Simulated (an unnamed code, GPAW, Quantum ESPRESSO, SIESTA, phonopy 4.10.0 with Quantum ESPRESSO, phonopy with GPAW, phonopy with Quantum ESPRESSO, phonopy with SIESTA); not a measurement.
# NaCl (Pm-3m): phonons from several programs

Wanted: supercells of NaCl (Pm-3m) of one size, with several sources of forces.

Calculated with Quantum ESPRESSO 7.5; DFT LDA, scalar-relativistic, plane waves, JTH PAW pseudopotentials (first level).

## 1. Starting point

It takes space group Pm-3m (No. 221, cubic). The conventional cell has a = 3.502 Å, b = 3.502 Å, c = 3.502 Å, α = 90.00°, β = 90.00°, γ = 90.00°. Nearest to Na lie 8 Cl at 3.03 Å. Nearest to Cl lie 8 Na at 3.03 Å. Farther neighbours and most contacts between anions are not listed.

## 2. A first look

A cheap run with smearing and empty bands tells whether the crystal has a gap, which sets the smearing width and the k meshes later on.

This step: DFT LDA, scalar-relativistic, plane waves, PAW; PAW set soft_1 (unnamed code).

Input file input.yaml:

```yaml
crystal:
  lattice:
    - [3.50219, 0.0, 0.0]
    - [0.0, 3.50219, 0.0]
    - [0.0, 0.0, 3.50219]
  atoms:
    - { symbol: Na, position: [0.0, 0.0, 0.0] }
    - { symbol: Cl, position: [0.5, 0.5, 0.5] }
kpoints:
  mp_grid: { grid: [6, 6, 6] }
hamiltonian:
  xc: lda
  pseudopotentials: { kind: paw, paw: { folder: soft_1 }, xc_functional: pbe }
scf:
  occupations: { method: gaussian, width: 0.1 }
output:
  forces: true
  stress: true
  eigenvalues: true
```

On the command line:

```console
$ dft run input.yaml --threads 4 --pin off --max-ram 9216MiB --backend cpu --events-out ev --progress --plain --runs-dir out
```

Numbers of over 12 decimals in the logs are rounded to 6 here.

The program printed:

```text
Engine: dft, x86_64-unknown-linux-gnu
Pseudopotentials: kind: paw
Pseudopotential: Na, paw, valence charge 9, recommended cutoff 420 eV (normal), soft_1/Na.paw
Pseudopotential: Cl, paw, valence charge 7, recommended cutoff 420 eV (normal), soft_1/Cl.paw
Functional definition: SPW92
  exchange = slater_x
  correlation = pw_c
Crystal: 2 atoms, lattice volume = 42.956 Å³
Basis set: ecut = 420 eV, 847 PW (Γ)
Bands: 12, of which v1, the nominal top of the filled ones, is band 8 counted from 1 (7 counted from 0)
Symmetry: 48 space group operations
Space group: Pm-3m (ITA 221), of the structure as read, at distance tolerance 3.5e-5 Å
k-points: 20 of 216
Non-local potential: Na, projectors of the file, l = 0: 3, l = 1: 2, l = 2: 1
Non-local potential: Cl, projectors of the file, l = 0: 2, l = 1: 2, l = 2: 1
PAW form: soft (Blöchl's): semilocal exchange-correlation on the pseudo side does not see the compensation charge
[...]
E_ewald      = -966.007972
  E_core_change = 0.331382  (= ΣΔE_core)
  E_smearing   = -0.000000  (= −TS)
  E_closure    = 0.000000  (closes the sum)
  Σ components = -2514.014102   (vs F -2514.014102, Δ=0.00e0)
--- Forces (eV/Å), atoms counted from 1 ---
  atom   1  Na    -0.00000000     0.00000000     0.00000000
  atom   2  Cl     0.00000000    -0.00000000     0.00000000
  max |Σ_I F_I| component: 7.90e-30 eV/Å
--- Stress (GPa, compression-positive) ---
       -3.084799       0.000000       0.000000
        0.000000      -3.084799       0.000000
        0.000000       0.000000      -3.084799
  P = ⅓ Tr σ = -3.0848 GPa (-30.848 kbar)
--- Band table (eV; the first three rows and the last of 20) ---
  k-point 0: bands = [... 4 lower, -11.2900, 1.5355, 1.5355, 1.5355, 5.6464, 10.2689, 10.2689, 17.3351]
  k-point 1: bands = [... 4 lower, -11.2031, 0.7013, 1.5937, 1.5937, 6.3951, 10.5716, 10.8010, 15.5142]
  k-point 2: bands = [... 4 lower, -11.0189, -0.5078, 1.7153, 1.7153, 7.6775, 10.9676, 11.4236, 14.0593]
  k-point 19: bands = [... 4 lower, -10.3672, 0.1471, 0.1471, 0.1471, 8.7992, 8.7992, 8.7992, 13.3499]
[key lines of the parts left out:]
SCF converged after 7 iterations
Free energy (F): -2514.014102 eV
Fermi energy:    3.846836 eV
```

Wall time 0.97 s (4 threads of Intel Xeon at 2.50GHz (Skylake/Cascade Lake), shared host); peak memory 0.28 GiB.

Worked out from the results:

| Item | Value |
| --- | --- |
| pressure | -3.085 GPa |
| gap on the k-mesh | 3.602 eV |
| volume per atom | 21.48 Å³ |

A gap of 3.6 eV opens on this mesh, so the crystal is taken as an insulator; the start stands at -3.1 GPa.

## 3. The level's own cell, Quantum ESPRESSO LDA

A level has its own equilibrium cell, which is sought here; levels that aren't relaxed below take the first one's cell. Plane waves with JTH PAW potentials: the basis doesn't move with the atoms and converges with the cutoff.

This step: DFT LDA, scalar-relativistic, plane waves, JTH PAW pseudopotentials (Quantum ESPRESSO 7.5).

Input file relax.py:

```python
import os
import numpy as np
from ase.io import read, write
from ase.calculators.espresso import Espresso, EspressoProfile
from ase.constraints import FixSymmetry
from ase.optimize import BFGS
from ase.filters import FrechetCellFilter

def calculator(label):
    return Espresso(profile=EspressoProfile(command='mpirun -n 4 pw.x -nk 4', pseudo_dir=os.path.abspath('pseudo')), directory=label,
                    pseudopotentials={'Na': 'Na.upf', 'Cl': 'Cl.upf'}, kpts=(6, 6, 6),
                    input_data=dict(ecutwfc=68.0, ecutrho=340.0, occupations='smearing', smearing='gaussian', degauss=0.002, conv_thr=1e-10,
                                    mixing_beta=0.7, electron_maxstep=200, tprnfor=True, tstress=True))

atoms = read('POSCAR')
atoms.set_constraint(FixSymmetry(atoms, symprec=1e-3))
atoms.calc = calculator('relax')
opt = BFGS(FrechetCellFilter(atoms), trajectory='relax.traj')
if not opt.run(fmax=0.002, steps=80):
    raise RuntimeError('relaxation not converged')
print('cell', atoms.cell.cellpar().round(4), 'volume per atom', round(atoms.get_volume() / len(atoms), 4))
```

Input file POSCAR:

```
Na Cl
 1.0000000000000000
     3.5021900000000001    0.0000000000000000    0.0000000000000000
     0.0000000000000000    3.5021900000000001    0.0000000000000000
     0.0000000000000000    0.0000000000000000    3.5021900000000001
 Na  Cl 
   1   1
Direct
  0.0000000000000000  0.0000000000000000  0.0000000000000000
  0.5000000000000000  0.5000000000000000  0.5000000000000000
```

On the command line:

```console
$ python relax.py
```

The program printed:

```text
[clock times left out]
Step          Energy          fmax
BFGS:    0    -2512.300482        0.402642
BFGS:    1    -2512.307054        0.376251
BFGS:    2    -2512.344180        0.085471
BFGS:    3    -2512.346157        0.012504
BFGS:    4    -2512.346135        0.000441
cell [ 3.3741  3.3741  3.3741 90.     90.     90.    ] volume per atom 19.2065
```

Step by step:

```tsv
step	energy less that of the first step (eV)	volume (Å³)
1	0.0000	42.96
2	-0.0066	42.59
3	-0.0437	37.66
4	-0.0457	38.52
5	-0.0457	38.41
```

```tsv
conventional cell, symmetrised	before	after	change
a (Å)	3.502	3.374	-3.7 %
b (Å)	3.502	3.374	-3.7 %
c (Å)	3.502	3.374	-3.7 %
volume (Å³/atom)	21.48	19.21	-10.6 %
```

The relaxed structure:

```cif
data_structure
_symmetry_space_group_name_H-M 'P 1'
_symmetry_Int_Tables_number 1
_cell_length_a 3.3741
_cell_length_b 3.3741
_cell_length_c 3.3741
_cell_angle_alpha 90.000
_cell_angle_beta 90.000
_cell_angle_gamma 90.000
_cell_volume 38.41
loop_
_atom_site_label
_atom_site_type_symbol
_atom_site_fract_x
_atom_site_fract_y
_atom_site_fract_z
_atom_site_occupancy
Na1 Na 0.00000 0.00000 0.00000 1
Cl2 Cl 0.50000 0.50000 0.50000 1
```

Worked out from the results:

```
volume per atom : 19.21 Å³
```

The cutoff is raised for this step, since the stress converges more slowly than the forces and a low one would shrink the cell.

## 4. Displaced cells, Quantum ESPRESSO LDA (own cell)

Moving one atom of a 2×2×2 supercell by 0.01 Å and reading all forces gives a row of force constants; symmetry keeps the number of cells small.

Input file forces.py:

```python
import os
import numpy as np
from ase.io import read, write
from ase.calculators.espresso import Espresso, EspressoProfile
from glob import glob

def calculator(label):
    return Espresso(profile=EspressoProfile(command='mpirun -n 4 pw.x -nk 4', pseudo_dir=os.path.abspath('pseudo')), directory=label,
                    pseudopotentials={'Na': 'Na.upf', 'Cl': 'Cl.upf'}, kpts=(3, 3, 3),
                    input_data=dict(ecutwfc=50.0, ecutrho=250.0, occupations='smearing', smearing='gaussian', degauss=0.002, conv_thr=1e-10,
                                    mixing_beta=0.7, electron_maxstep=200, tprnfor=True, tstress=False))

forces = []
for name in sorted(glob('POSCAR-*')):
    atoms = read(name, format='vasp')
    atoms.calc = calculator(name.replace('POSCAR', 'disp'))
    forces.append(atoms.get_forces())
    print(name, 'energy', round(atoms.get_potential_energy(), 6), 'eV  largest force', round(float(abs(forces[-1]).max()), 5), 'eV/A', flush=True)
np.save('forces.npy', np.array(forces))
```

Input file POSCAR:

```
Na Cl
 1.0000000000000000
     3.3741125999999992    0.0000000000000000    0.0000000000000000
     0.0000000000000000    3.3741125999999992    0.0000000000000000
     0.0000000000000000    0.0000000000000000    3.3741125999999992
 Na  Cl 
   1   1
Direct
  0.0000000000000000  0.0000000000000000  0.0000000000000000
  0.5000000000000000  0.5000000000000000  0.5000000000000000
```

Input file displace.py:

```python
import phonopy
from phonopy.interface.calculator import read_crystal_structure, write_supercells_with_displacements

cell, info = read_crystal_structure('POSCAR', interface_mode='vasp')
ph = phonopy.Phonopy(cell, supercell_matrix=[2, 2, 2], primitive_matrix='P')
ph.generate_displacements(distance=0.01)
write_supercells_with_displacements('vasp', ph.supercell, ph.supercells_with_displacements)
ph.save('phonopy_disp.yaml')
print(len(ph.supercells_with_displacements), 'displaced supercells of', len(ph.supercell), 'atoms')
```

On the command line:

```console
$ python displace.py
$ python forces.py
```

The program printed:

```text
POSCAR-001 energy -20098.36048 eV  largest force 0.01573 eV/A
POSCAR-002 energy -20098.360445 eV  largest force 0.02293 eV/A
```

The largest force components lie between 0.016 and 0.023 eV/Å. The forces are taken at 50 Ry, well under the cutoff of the relaxation, so they carry a larger basis error.

## 5. Force constants by phonopy, Quantum ESPRESSO LDA (own cell)

Forces over shifts give the constants, symmetry fills in the rest, and the drift of the forces is removed so that the acoustic modes vanish at Γ. Only wavevectors that fit the supercell are exact.

Input file phonons.py:

```python
import numpy as np
import phonopy

ph = phonopy.load('phonopy_disp.yaml', produce_fc=False, is_nac=False)
f = np.load('forces.npy')
ph.forces = f - f.mean(axis=1, keepdims=True)
ph.produce_force_constants()
ph.symmetrize_force_constants()
ph.run_mesh([2, 2, 2], is_gamma_center=True)
for q, w, x in zip(ph.mesh.qpoints, ph.mesh.weights, ph.mesh.frequencies):
    print('q', np.round(q, 4), 'weight', w, 'THz', np.round(x, 3))
ph.run_mesh([15, 15, 15], is_gamma_center=True)
ph.run_thermal_properties(temperatures=[100, 300], cutoff_frequency=0.05)
for t, F, S, C in zip(*ph.thermal_properties.thermal_properties):
    print(f'T {t:.0f} K  F {F:.3f} kJ/mol  S {S:.3f} J/K/mol  Cv {C:.3f} J/K/mol')
```

On the command line:

```console
$ python phonons.py
```

The program printed:

```text
q [0. 0. 0.] weight 1 THz [-0.     0.     0.     3.461  3.461  3.461]
q [-0.5  0.   0. ] weight 3 THz [-0.356 -0.356  2.516  2.516  6.164  6.849]
q [-0.5 -0.5  0. ] weight 3 THz [-2.263  2.227  4.467  4.467  5.633  5.633]
q [-0.5 -0.5 -0.5] weight 1 THz [4.56  4.56  4.56  5.068 5.068 5.068]
T 100 K  F 3.381 kJ/mol  S 27.496 J/K/mol  Cv 34.648 J/K/mol
T 300 K  F -7.307 kJ/mol  S 72.995 J/K/mol  Cv 45.241 J/K/mol
```

Worked out from the results:

* share of modes beyond 3i cm⁻¹ on the dense interpolated mesh: 0.0594
* lowest frequency on the path: -75.49 cm⁻¹
* highest optical zone-centre mode (no LO-TO term): 115.5 cm⁻¹
* lowest optical zone-centre mode: 115.5 cm⁻¹
* lowest mode on the q mesh (acoustic ones at the zone centre apart): -75.49 cm⁻¹

No LO-TO term; unit eigenvectors of the mass-weighted matrix. Modes at Γ, with each element's share of the kinetic energy:

```tsv
mode	frequency (cm⁻¹)	symmetry	Na %	Cl %
1	0.0	T1u	39	61
2	0.0	T1u	39	61
3	0.0	T1u	39	61
4	115.5	T1u	61	39
5	115.5	T1u	61	39
6	115.5	T1u	61	39
```

Displacements in mode 4 (115.5 cm⁻¹), the largest set to 1:
```
Na1  0.00  0.00  1.00
Cl2  0.00  0.00 -0.65
```

Frequencies (cm⁻¹) at each irreducible wavevector; negative means imaginary. Frequencies by wavevector:

```tsv
q (fractions)	star	mode 1	mode 2	mode 3	mode 4	mode 5	mode 6
0 0 0	1	0	0	0	115.5	115.5	115.5
-0.5 0 0	3	-11.87	-11.87	83.91	83.91	205.6	228.4
-0.5 -0.5 0	3	-75.49	74.3	149	149	187.9	187.9
-0.5 -0.5 -0.5	1	152.1	152.1	152.1	169.1	169.1	169.1
```

Phonopy, no LO-TO term. The phonon branches at the labelled points (cm⁻¹):

```tsv
point	branch 1	branch 2	branch 3	branch 4	branch 5	branch 6
Γ	0	0	0	116	116	116
halfway	-14	-14	102	102	146	180
X	-12	-12	84	84	206	228
halfway	-54	79	122	130	194	196
M	-76	74	149	149	188	188
halfway	-38	90	129	140	154	162
Γ	0	0	0	116	116	116
halfway	121	121	132	136	146	146
R	152	152	152	169	169	169
halfway	118	120	120	121	175	188
X	-12	-12	84	84	206	228
jump to R	152	152	152	169	169	169
halfway	107	120	150	150	179	179
M	-76	74	149	149	188	188
```

The phonon branches as a text plot (rows in cm⁻¹):

```
    222 |      ****                                    ***
    209 |     **** *                                   ***
    197 |    *    ****                               **
    184 |   * *     * *****                       ****       ****
    171 |            *    ***               ****** **     ***
    159 |    *       **   ****            ****  ***        *
    146 |  **       * *********        ************       *******
    133 |           **         *     ******       **        *
    121 |**                  *  ****** **           *       **
    108 | **       *         ****      *             **      *
     95 |   ***  **          **       *                *      *
     83 |      *******    ***  *     *                * **     *
     70 |         *   ****     *     *                          *
     57 | *                     *   *                         *
     45 |        *              *   *                  *
     32 |*                       * *
     19 |                          *                    *
      7 |
     -6 |***    *               ***                      *
    -19 |   **** *            **
    -31 |         *          *
    -44 |          *        *
    -57 |           *      *                                   *
    -69 |            ******                                     *
         Γ      X      M          Γ            R        X|R     M
```

The phonon density of states has structure finer than the step of the table below, so its rows give means over 10 cm⁻¹, whole bins alone (the curve runs from -84.9 to 244 cm⁻¹). Peaks (cm⁻¹: height): Cl -20.6: 0.00766, 29.1: 0.0141, 64.3: 0.0165, 95.4: 0.0169, 132.7: 0.0182, 182.4: 0.0335; Na 93.3: 0.0296, 105.7: 0.0295, 118.2: 0.0335, 130.6: 0.0332, 149.2: 0.0468.

Phonopy on the run's constants, 17x17x17 mesh, Gaussian sigma 2.4 cm-1. The phonon density of states by wavenumber; means over each step; values in 1/cm⁻¹/cell:

```tsv
wavenumber (cm⁻¹)	Cl	Na
-70	0.00218	2.3e-6
-60	0.00434	2.2e-5
-50	0.0046	8.6e-5
-40	0.00495	2.1e-4
-30	0.00551	4.1e-4
-20	0.00670	8.7e-4
-10	0.00411	9.2e-4
0	4.7e-4	1.7e-4
10	0.00154	1.6e-4
20	0.00485	6.0e-4
30	0.0111	0.00228
40	0.00448	0.00103
50	0.00439	3.6e-4
60	0.0107	0.00170
70	0.0103	0.00334
80	0.00606	0.0158
90	0.0118	0.0278
100	0.0130	0.0256
110	0.0137	0.0245
120	0.0145	0.0254
130	0.0163	0.0264
140	0.0153	0.0294
150	0.0197	0.0404
160	0.0176	0.0170
170	0.0253	0.0162
180	0.0323	0.0141
190	0.0237	0.00981
200	0.00944	0.00668
210	9.0e-4	0.00513
220	6.8e-5	0.00311
230	2.4e-6	5.6e-4
```

The thermal lines of the log leave the imaginary modes out and are not taken as results.

The lowest mode on the 2×2×2 mesh, acoustic ones at Γ apart, is imaginary, 75i cm⁻¹.

## 6. The level's own cell, GPAW LDA

A level has its own equilibrium cell, which is sought here; levels that aren't relaxed below take the first one's cell. Plane waves don't move with the atoms and converge with the cutoff; the PAW setups add fixed atomic parts.

This step: DFT LDA, scalar-relativistic, plane waves, GPAW PAW setups (GPAW 26.7.0).

Input file relax.py:

```python
import os
import numpy as np
from ase.io import read, write
from gpaw import GPAW, PW, FermiDirac
from ase.constraints import FixSymmetry
from ase.optimize import BFGS
from ase.filters import FrechetCellFilter

def calculator(label):
    return GPAW(mode=PW(850), xc='LDA', kpts={'size': (6, 6, 6), 'gamma': True}, occupations=FermiDirac(0.01),
                convergence={'forces': 1e-4, 'density': 1e-7}, maxiter=200, txt=label + '.txt')

atoms = read('POSCAR')
atoms.set_constraint(FixSymmetry(atoms, symprec=1e-3))
atoms.calc = calculator('relax')
opt = BFGS(FrechetCellFilter(atoms), trajectory='relax.traj')
if not opt.run(fmax=0.002, steps=80):
    raise RuntimeError('relaxation not converged')
print('cell', atoms.cell.cellpar().round(4), 'volume per atom', round(atoms.get_volume() / len(atoms), 4))
```

POSCAR is that of step 4.

On the command line:

```console
$ mpirun -n 4 gpaw python relax.py
```

The program printed:

```text
[clock times left out]
Step          Energy          fmax
BFGS:    0       -7.139244        0.007009
BFGS:    1       -7.139244        0.006382
BFGS:    2       -7.139246        0.000007
cell [ 3.3722  3.3722  3.3722 90.     90.     90.    ] volume per atom 19.1743
cell [ 3.3722  3.3722  3.3722 90.     90.     90.    ] volume per atom 19.1743
cell [ 3.3722  3.3722  3.3722 90.     90.     90.    ] volume per atom 19.1743
cell [ 3.3722  3.3722  3.3722 90.     90.     90.    ] volume per atom 19.1743
```

Hardware: 4 MPI ranks.

Little changed from the start: no atom moved by 0.005 Å and no cell edge by 0.1 %.

Worked out from the results:

| Quantity | Value |
| --- | --- |
| volume per atom | 19.17 Å³ |

Its volume is 0.2 % below that of the first level. The cutoff is raised for this step, since the stress converges more slowly than the forces and a low one would shrink the cell.

## 7. Forces on displaced supercells, GPAW LDA (own cell)

Input file forces.py:

```python
import os
import numpy as np
from ase.io import read, write
from gpaw import GPAW, PW, FermiDirac
from glob import glob
from ase.parallel import parprint, world

def calculator(label):
    return GPAW(mode=PW(650), xc='LDA', kpts={'size': (3, 3, 3), 'gamma': True}, occupations=FermiDirac(0.01),
                convergence={'forces': 1e-4, 'density': 1e-7}, maxiter=200, txt=label + '.txt')

forces = []
for name in sorted(glob('POSCAR-*')):
    atoms = read(name, format='vasp')
    atoms.calc = calculator(name.replace('POSCAR', 'disp'))
    forces.append(atoms.get_forces())
    parprint(name, 'energy', round(atoms.get_potential_energy(), 6), 'eV  largest force', round(float(abs(forces[-1]).max()), 5), 'eV/A', flush=True)
if world.rank == 0:
    np.save('forces.npy', np.array(forces))
```

Input file POSCAR:

```
Na Cl
 1.0000000000000000
     3.3722226000000011    0.0000000000000000    0.0000000000000000
     0.0000000000000000    3.3722226000000011    0.0000000000000000
     0.0000000000000000    0.0000000000000000    3.3722226000000011
 Na  Cl 
   1   1
Direct
  0.0000000000000000  0.0000000000000000  0.0000000000000000
  0.5000000000000000  0.5000000000000000  0.5000000000000000
```

displace.py is that of step 4.

On the command line:

```console
$ python displace.py
$ mpirun -n 4 gpaw python forces.py
```

The program printed:

```text
POSCAR-001 energy -57.088357 eV  largest force 0.01554 eV/A
POSCAR-002 energy -57.088322 eV  largest force 0.02298 eV/A
```

Numbers from this step:

- net force left over, by displaced cell: 0, 0 eV/Å

The largest force components lie between 0.016 and 0.023 eV/Å. The forces are taken at 650 eV, well under the cutoff of the relaxation, so they carry a larger basis error.

(Continued in part 2 of 2.)

[Host names and launcher messages were left out of these logs when they were recorded.]

[Logs are printed without paths, hosts, clocks, repeated set-up lines and the standing remarks that a program may print on its own settings, such as how far it seeks lower states.]

[Hosts, paths, dates, database ids (printed as entryN), source tags and the programs' standing remarks are cut or masked in the printed files.]
